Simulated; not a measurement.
# MgI2 (layers cut from the bulk crystal): band gap by G0W0 on PBE, part 2 of 2

Aim: the quasiparticle gap of MgI2 (layers cut from the bulk crystal), starting from PBE.

PBE, then G0W0 on it, plane waves, PAW. Known limits of the many-body steps: not at the basis limit; coarse mesh for a sheet; no spin-orbit coupling.

So far. Step 3 (Bands along the symmetry lines): The gap is indirect, with the least direct gap 0.36 eV higher.

**4. The quasiparticle correction**

G0W0 replaces the xc potential by the self-energy, built once from these orbitals. Only a window of levels is corrected, while the sums run over the empty bands that the input names. This step takes PAW set soft_1 files.

This step: G0W0 on PBE, plane waves, PAW; PAW set soft_1.

Input file input.yaml:

```yaml
crystal:
  lattice:
    - [4.1296737087, 0.0, 0.0]
    - [-2.0648368543, 3.576402341, 0.0]
    - [0.0, 0.0, 43.6]
  atoms:
    - { symbol: I, position: [0.6666666667, 0.3333333333, 0.3829701957] }
    - { symbol: Mg, position: [0.0, 0.0, 0.421527199] }
    - { symbol: I, position: [0.3333333333, 0.6666666667, 0.4599921761] }
    - { symbol: I, position: [0.6666666667, 0.3333333333, 0.5400078239] }
    - { symbol: Mg, position: [0.0, 0.0, 0.578472801] }
    - { symbol: I, position: [0.3333333333, 0.6666666667, 0.6170298043] }
  periodic: [true, true, false]
kpoints:
  mp_grid: { grid: [6, 6, 1] }
hamiltonian:
  xc: pbe
  pseudopotentials: { kind: paw, paw: { folder: soft_1 } }
scf:
  occupations: { method: fixed }
  convergence: { dr2_threshold: 1.0e-10 }
gw:
  n_empty_bands: 766
  ecut_chi: 65.0
  qp_bands: [v2, c2]
  qp_kpoints: band_edges
  screening: { model: contour_deformation }
```

Started as:

```console
$ dft run input.yaml --threads 3 --pin off --max-ram 92160MiB --backend cuda --events-out ev --progress --plain --runs-dir out --devices 1 --max-vram 13GiB
```

Numbers of over 12 decimals in the logs are rounded to 6 here.

The log of the run:

```text
GPUs: using 1 of 1 available (devices: 1).
[...]
GPU FFT provider: cuFFT
GPU libraries: cuBLAS 13.8.2, cuFFT 12.4.0, cuSOLVER 12.3.4
Crystal: 6 atoms, lattice volume = 643.945 Å³
Basis set: ecut = 420 eV, 12409 PW (Γ)
Bands: 53, of which v1, the nominal top of the filled ones, is band 44 counted from 1 (43 counted from 0)
Symmetry: 12 space group operations
[...]
k-points: 7 of 36
[...]
GPU buffer pool allocated for 270000 grid points (all kernels)
[...]
SCF iter  11: F=-33905.987043 eV  HF=-33905.987043 eV  |F-HF|=3.27e-10  |Δ(HF+E_count)|=  8.00e-11  Δρ=4.41e-8  dr2=1.11e-11  ethr=1.00e-12  ⟨swp⟩=37.1  Hψ=2919  notcnv=0
SCF 1 converged in 11 iterations: F = -33905.987043 eV  dr2 = 1.11e-11
[...]
the band table was solved once the SCF had ended and its energy, with any forces and stress, was formed, with the checks that follow a solve (2021 applications of the Hamiltonian). They found nothing against the state; the energy, forces and stress were not computed again (output.eigenvalues in the input reference)
[...]
G₀W₀ screening: q 1/7
[... further progress lines ...]
SCF converged after 11 iterations
Free energy (F): -33905.987043 eV
[...]
Internal energy: -33905.987043 eV  (E = F + TS)
E sigma→0 (E₀):  -33905.987043 eV
Fermi energy:    -6.331037 eV
[...]
--- Band table (eV; the first three rows and the last of 7) ---
  k-point 0: bands = [... 40 lower, -6.3799, -6.3799, -6.3310, -6.3310, -2.3789, -1.8906 (-1.8906°), -1.4175 (-1.4175°), -1.3801 (-1.3801°), ... 5 higher]
  k-point 1: bands = [... 40 lower, -6.8936, -6.6035, -6.4897, -6.4078, -1.6466 (-1.6466°), -1.5078 (-1.5078°), -0.8489 (-0.8489°), -0.7087 (-0.7089°), ... 5 higher]
  k-point 2: bands = [... 40 lower, -7.0556, -6.8275, -6.7610, -6.6460, -2.3516, -2.1665, -1.0376, -0.7254, ... 5 higher]
  k-point 6: bands = [... 40 lower, -7.3536, -7.3536, -6.9957, -6.9957, -2.1847, -1.6992, -0.2661, -0.2661, ... 5 higher]
  ° read free of the cell's end (the report's vacuum.weakly_bound_levels)
--- G₀W₀: contour deformation, 6 samples at zero and on the imaginary axis and 1 off it, 36 q-points, 766 empty bands' worth ---
  eigenvalues of the whole cell's RPA ε∞ on this k-mesh (on a slab, of 1 + 4πα/V) = 1.2284, 2.0006, 2.0006; static W/v taken at q = 0 is 0.621388
  gw.qp_kpoints: band_edges: 6 of 7 stored k-points solved, in 1 pass; an edge of the gap read off the rows below is read off those points alone
    valence top: of the k-points left out ik 5 came nearest to being solved in a further pass, in band 44 (counted from 1, as in the quasiparticle table): it holds the edge there only if its correction is more favourable than any solved in that band by at least 0.556 eV; those differ by 0.099 eV
    conduction bottom: of the k-points left out ik 5 came nearest to being solved in a further pass, in band 45 (counted from 1, as in the quasiparticle table): it holds the edge there only if its correction is more favourable than any solved in that band by at least 0.618 eV; those differ by 0.161 eV
    ik  band        ε_KS         Σx   Σc(E_QP)       V_xc       Z   E_QP_lin       E_QP  E_QP is
     0    43     -6.3310   -17.7626     1.6058   -15.0754  0.7972    -7.4282    -7.4125  root
     0    44     -6.3310   -17.7626     1.6058   -15.0754  0.7972    -7.4282    -7.4125  root
     0    45     -2.3789    -6.8733    -3.1639   -10.8651  0.8293    -1.5437    -1.5510  root
     0    46     -1.8906    -6.9223    -3.1771   -10.9830  0.8262    -0.9980    -1.0069  root
     1    43     -6.4897   -17.6320     1.6488   -14.8718  0.7952    -7.6185    -7.6011  root
     1    44     -6.4078   -17.7126     1.6307   -14.9936  0.7964    -7.5123    -7.4961  root
     1    45     -1.6466    -7.5189    -3.3255   -11.7756  0.8168    -0.7049    -0.7155  root
     1    46     -1.5078    -7.2952    -3.3491   -11.5844  0.8156    -0.5567    -0.5678  root
     2    43     -6.7610   -17.4102     1.7235   -14.5387  0.7924    -7.9287    -7.9090  root
     2    44     -6.6460   -17.5234     1.6950   -14.7083  0.7940    -7.7841    -7.7661  root
     2    45     -2.3516    -6.5620    -3.2542   -10.6515  0.8167    -1.5083    -1.5163  root
     2    46     -2.1665    -6.4352    -3.2974   -10.5742  0.8158    -1.3165    -1.3249  root
     3    43     -6.8943   -17.3210     1.7620   -14.3936  0.7910    -8.0806    -8.0597  root
     3    44     -6.7693   -17.4390     1.7292   -14.5735  0.7928    -7.9245    -7.9055  root
     3    45     -2.7342    -6.4521    -3.1611   -10.4222  0.8191    -1.9180    -1.9251  root
     3    46     -2.6701    -6.3904    -3.1661   -10.3576  0.8187    -1.8619    -1.8690  root
     4    43     -6.8517   -17.1784     1.7503   -14.2588  0.7927    -8.0416    -8.0209  root
     4    44     -6.6450   -17.4558     1.7134   -14.6075  0.7941    -7.7987    -7.7800  root
     4    45     -1.5662    -7.6491    -3.4275   -12.0467  0.8080    -0.5839    -0.5962  root
     4    46     -1.5070    -7.5412    -3.4660   -11.9841  0.8069    -0.5173    -0.5301  root
     6    43     -6.9957   -17.2148     1.8025   -14.2321  0.7904    -8.1978    -8.1760  root
     6    44     -6.9957   -17.2148     1.8025   -14.2321  0.7904    -8.1978    -8.1760  root
     6    45     -2.1847    -6.5418    -3.2199   -10.5906  0.8158    -1.3477    -1.3557  root
     6    46     -1.6992    -7.2585    -3.3645   -11.5829  0.8092    -0.7274    -0.7394  root
```

It took 78 s on 1 × NVIDIA H100 80GB HBM3 (shared by 6 runs) with 3 threads of AMD EPYC 7R13 (Zen 3), shared host; peak memory 3.1 GiB; 2.1 min of CPU time.

Numbers from this step:

```yaml
bands_summed: 810
plane_waves_in_the_screening_matrix: 783
q_points_in_the_mesh: 36
g0w0_gap_on_the_mesh: 5.487 eV
k_of_the_valence_top: 0, 0, 0
k_of_the_conduction_bottom: 0, -0.5, 0
starting_gap_on_the_mesh: 3.597 eV
z_at_the_valence_top: 0.7972
z_at_the_conduction_bottom: 0.8191
least_direct_g0w0_gap_on_the_computed_points: 5.861 eV
```

The gap on the mesh goes from 3.60 eV to 5.49 eV, a correction of +1.89 eV. Between the two edge states, bare exchange in place of the xc potential would open the gap by 6.66 eV, and correlation takes back 4.77 eV.

Limits: finite bands, cutoff and mesh; coarse mesh for a sheet; no spin-orbit coupling. v1 is the top filled band, c1 the lowest empty one. Levels before and after the correction, in eV, zero at the valence-band top of each column:

```
           conduction bottom  valence top
Kohn-Sham               3.60         0.00
     G0W0               5.49         0.00
```

```
                   level  occupation  energy (eV)
Kohn-Sham        Γ v2-v1           2        0.000
Kohn-Sham           Γ c1           0        3.952
Kohn-Sham           Γ c2           0        4.440
Kohn-Sham  (0 -0.5 0) v2           2       -0.563
Kohn-Sham  (0 -0.5 0) v1           2       -0.438
Kohn-Sham  (0 -0.5 0) c1           0        3.597
Kohn-Sham  (0 -0.5 0) c2           0        3.661
     G0W0        Γ v2-v1           2        0.000
     G0W0           Γ c1           0        5.861
     G0W0           Γ c2           0        6.406
     G0W0  (0 -0.5 0) v2           2       -0.647
     G0W0  (0 -0.5 0) v1           2       -0.493
     G0W0  (0 -0.5 0) c1           0        5.487
     G0W0  (0 -0.5 0) c2           0        5.544
```

The parts of the quasiparticle energy at the two band edges (eV; QP = start + Σx + Σc − Vxc):

```
 run               edge  start      Σx     Σc     Vxc     Z     QP
G0W0        valence top  -6.33  -17.76   1.61  -15.08  0.80  -7.41
G0W0  conduction bottom  -2.73   -6.45  -3.16  -10.42  0.82  -1.93
```

**5. What spin-orbit coupling does to the gap**

The many-body steps leave out spin-orbit coupling, so its effect is taken from a two-component run, with twice the bands.

This step: DFT, PBE with spin-orbit coupling, plane waves, PAW; PAW set soft_1.

input.yaml, as its differences from that of step 4:

```diff
@@ -15,13 +15,17 @@
   mp_grid: { grid: [6, 6, 1] }
+  band_path:
+    path: [[0.0, 0.0, 0.0], [0.5, 0.0, 0.0], [0.3333333333, 0.3333333333, 0.0]]
+    npoints: 1
 hamiltonian:
   xc: pbe
-  pseudopotentials: { kind: paw, paw: { folder: soft_1 } }
+  pseudopotentials: { kind: paw_fr, paw: { folder: soft_1 } }
 scf:
   occupations: { method: fixed }
-  convergence: { dr2_threshold: 1.0e-10 }
-gw:
-  n_empty_bands: 766
-  ecut_chi: 65.0
-  qp_bands: [v2, c2]
-  qp_kpoints: band_edges
-  screening: { model: contour_deformation }
+  n_extra_bands: 12
+magnetization:
+  noncollinear: true
+  spin_orbit: true
+output:
+  eigenvalues: true
+  forces: true
+  stress: true
```

The log of the run:

```text
[...]
GPUs: using 1 of 1 available (devices: 1).
[...]
non-collinear run that drives no moment, with spin-orbit: no starting moment large enough to seed its density (crystal.atoms[].spin), no starting occupations that ask for one, no magnetisation constraint and no magnetic field, so the semilocal B_xc is pinned to zero
[...]
GPU FFT provider: cuFFT
GPU libraries: cuBLAS 13.8.2, cuFFT 12.4.0, cuSOLVER 12.3.4
Crystal: 6 atoms, lattice volume = 643.945 Å³
Basis set: ecut = 420 eV, 12409 PW (Γ), exchange–correlation on 60×60×600 points (8 copies of the dense FFT grid, shifted against one another)
Bands: 100, of which v1, the nominal top of the filled ones, is band 88 counted from 1 (87 counted from 0)
Symmetry: 12 space group operations + 12 with time reversal
[...]
k-points: 7 of 36
Projection manifold: j_resolved (fully-relativistic pseudo-atomic orbitals)
[...]
GPU buffer pool allocated for 270000 grid points (all kernels)
[...]
SCF iter   1: F=—  HF=-33918.455469 eV  |F-HF|=—  |Δ(HF+E_count)|=         —  Δρ=9.28e-3  dr2=1.07e0  dr2_m=0.00e0 (ungated)  ethr=1.24e-3  |M|=0.00e0 ∫|m|=0.00e0 μB  |m|>n=0.0e0 m-floor=0.0e0 τ_xc=0.0e0  β_m=0.30  ⟨swp⟩=2.0  Hψ=2146  notcnv=0  defer=56
[...]
spin=Noncollinear: Resta preconditioning applied to the charge; magnetization (m_x, m_y, m_z) channels mix plain (no charge-response kernel on spin).
[...]
site 1: m = (+0.0000, +0.0000, +0.0000) μB, |m| = 0.0000 μB  (R = 1.20 Å)
  site 2: m = (+0.0000, +0.0000, +0.0000) μB, |m| = 0.0000 μB  (R = 1.20 Å)
  site 3: m = (+0.0000, +0.0000, +0.0000) μB, |m| = 0.0000 μB  (R = 1.20 Å)
  site 4: m = (+0.0000, +0.0000, +0.0000) μB, |m| = 0.0000 μB  (R = 1.20 Å)
  site 5: m = (+0.0000, +0.0000, +0.0000) μB, |m| = 0.0000 μB  (R = 1.20 Å)
Free energy (F): -33918.209772 eV
[...]
Internal energy: -33918.209772 eV  (E = F + TS)
E sigma→0 (E₀):  -33918.209772 eV
Fermi energy:    -5.965376 eV
[...]
--- Forces (eV/Å), atoms counted from 1 ---
  atom   1  I      0.00000000    -0.00000000    -0.10831346
  atom   2  Mg    -0.00000000     0.00000000    -0.02754916
  atom   3  I     -0.00000000     0.00000000     0.00249549
  atom   4  I      0.00000000    -0.00000000    -0.00249549
  atom   5  Mg     0.00000000    -0.00000000     0.02754916
  atom   6  I     -0.00000000     0.00000000     0.10831346
  max |Σ_I F_I| component: 2.17e-18 eV/Å
--- 2D stress c σ (N/m, compression-positive) ---
        2.004575      -0.000000       0.000000
       -0.000000       2.004575       0.000000
        0.000000       0.000000       0.000000
  P = ½ c Tr σ = 2.0046 N/m
--- Band table (eV; the first three rows and the last of 7) ---
  k-point 0: bands = [... 84 lower, -6.0163, -6.0163, -5.9654, -5.9654, -2.3662, -2.3662, -1.8771 (-1.8771°), -1.8771 (-1.8771°), ... 8 higher]
  k-point 1: bands = [... 84 lower, -6.3271, -6.3271, -6.1605, -6.1605, -1.6364 (-1.6364°), -1.6364 (-1.6364°), -1.4989 (-1.4989°), -1.4989 (-1.4989°), ... 8 higher]
  k-point 2: bands = [... 84 lower, -6.5623, -6.5623, -6.4063, -6.4063, -2.3416, -2.3416, -2.1568, -2.1568, ... 8 higher]
  k-point 6: bands = [... 84 lower, -7.0386, -7.0386, -6.8604, -6.8604, -2.1818, -2.1818, -1.6991, -1.6991, ... 8 higher]
  ° read free of the cell's end (the report's vacuum.weakly_bound_levels)
[key lines of the parts left out:]
SCF converged after 9 iterations
Magnetization: |M| = 0.0000 μB,  M = (+0.0000, +0.0000, +0.0000) μB
```

The job ended after 6.9 s (1 × NVIDIA H100 80GB HBM3 (shared by 6 runs) with 3 threads; peak memory 1.2 GiB; 10 s of CPU time).

Numbers from this step:

```
gap                             : 3.242 eV
valence top at                  : Γ
conduction bottom at            : M
least direct gap                : 3.599 eV
cell height                     : 43.60 Å
thickness between outer atoms   : 10.20 Å
ionisation potential (top face) : 5.965 eV
electron affinity (top face)    : 2.723 eV
```

The gap stands −0.35 eV against PBE.

With spin-orbit coupling the PBE gap goes from 3.597 eV to 3.242 eV, a change of −0.355 eV, read at the same corners and edge points and on the mesh. Added to the G0W0 gap, 5.487 eV, it gives 5.132 eV.

**6. Outcome**

* PBE gap: 3.60 eV, indirect
* G0W0 gap on the mesh: 5.49 eV, from k = Γ to k = (0.000, -0.500, 0.000)
* with the spin-orbit change: 5.13 eV
* GW settings: 6×6×1 mesh, 766 empty bands, screening to 65 eV, PAW set soft_1 files
* known limits: not at the basis limit; coarse mesh for a sheet

What this shows: G0W0 changes the gap by +1.89 eV, from 3.60 eV to 5.49 eV on the mesh: the valence edge shifts by −1.08 eV and the conduction edge by +0.81 eV on the run's own scale; in a sheet such absolute shifts are far from their band limit. Z is 0.80 and 0.82 at the edges, as usual for well-defined quasiparticles. The GW step took 78 s, about 7.6 times the 10 s of the PBE step. The run is at finite bands, cutoff and mesh; with a second rung (359 bands and 36 eV gave 5.36 eV, 810 bands and 65 eV 5.49 eV), a line in one over the bands estimates the limit at 5.59 eV on this mesh. The mesh in the plane is coarse for a sheet; gap and any exciton binding can still move on denser ones.

[Paths, hosts, dates, memory and timing lines, banners, echoed tables and standing remarks are left out of the program output.]

[Logs are printed without paths, hosts, clocks, repeated set-up lines and the standing remarks that a program may print on its own settings, such as how far it seeks lower states.]

[Runs of the session that timed out or met a known fault of the program may be left out.]

[Cells called generated may have been cut or substituted from an entry of the Crystallography Open Database or the Materials Project.]

[Hosts, paths, dates, database ids (printed as entryN), source tags and the programs' standing remarks are cut or masked in the printed files.]
